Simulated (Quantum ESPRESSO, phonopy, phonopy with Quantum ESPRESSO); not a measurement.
Records of electronic-structure calculations.

**Al (Fm-3m): a volume series of phonon spectra**

Symmetry: Fm-3m, No. 225, cubic system. Conventional cell: a = 4.013 Å, b = 4.013 Å, c = 4.013 Å, α = 90.00°, β = 90.00°, γ = 90.00°. Al has 12 Al at 2.84 Å nearest.

```
method                                 : DFT PBEsol, scalar-relativistic, plane waves, GBRV ultrasoft pseudopotentials
program                                : Quantum ESPRESSO 7.5, phonopy with Quantum ESPRESSO 4.10.0 / 7.5 and phonopy 4.10.0
settings of one run                    : cutoff 40 Ry, 14×14×14 k-mesh, Marzari-Vanderbilt occupations, smearing width 0.02 Ry, 2×2×2 supercell, supercell k mesh 7×7×7, displacement 0.02 Å
notes                                  : The fit leaves out the electrons’ free energy, which adds to C_P and to the expansion of a metal at high temperature.
volume expansion coefficient at 300 K  : 75.37 1e-6/K
isothermal bulk modulus at 300 K       : 72.71 GPa
C_P at 300 K                           : 24.33 J/mol-atom/K
Grüneisen parameter at 300 K           : 2.368
mean mode Grüneisen parameter at 300 K : 2.28
```

Near room temperature Al expands by 75.4 × 10⁻⁶/K in volume by PBEsol, with C_P = 24.3 J/(mol K) per mole of atoms and B_T = 72.7 GPa. The q-mesh is coarse, and the expansion can converge slowly with it.

Measured cost of this study's runs, whether or not they are used above (Quantum ESPRESSO's pw.x, PBEsol, Al, cutoff 40 Ry), all on 4 MPI ranks of Arm Neoverse V1, shared host:

| run | atoms | k-mesh | supercell | runs | wall time |
| --- | --- | --- | --- | --- | --- |
| SCF | 1 | 8×8×8 | – | 1 | 1.1 s |
| cell relaxation | 1 | 16×16×16 | – | 1 | 7.9 s |
| SCF | 1 | 16×16×16 | – | 6 | 2.5 to 2.6 s each |
| SCF | 8 in the unit cell | 7×7×7 | 2×2×2 | 6 | 24 to 25 s each |

[Logs are printed without paths, hosts, clocks, repeated set-up lines and the standing remarks that a program may print on its own settings, such as how far it seeks lower states.]

[Hosts, paths, dates, database ids (printed as entryN), source tags and the programs' standing remarks are cut or masked in the printed files.]

[A step with changed settings may run another functional than the one named; its input shows which.]
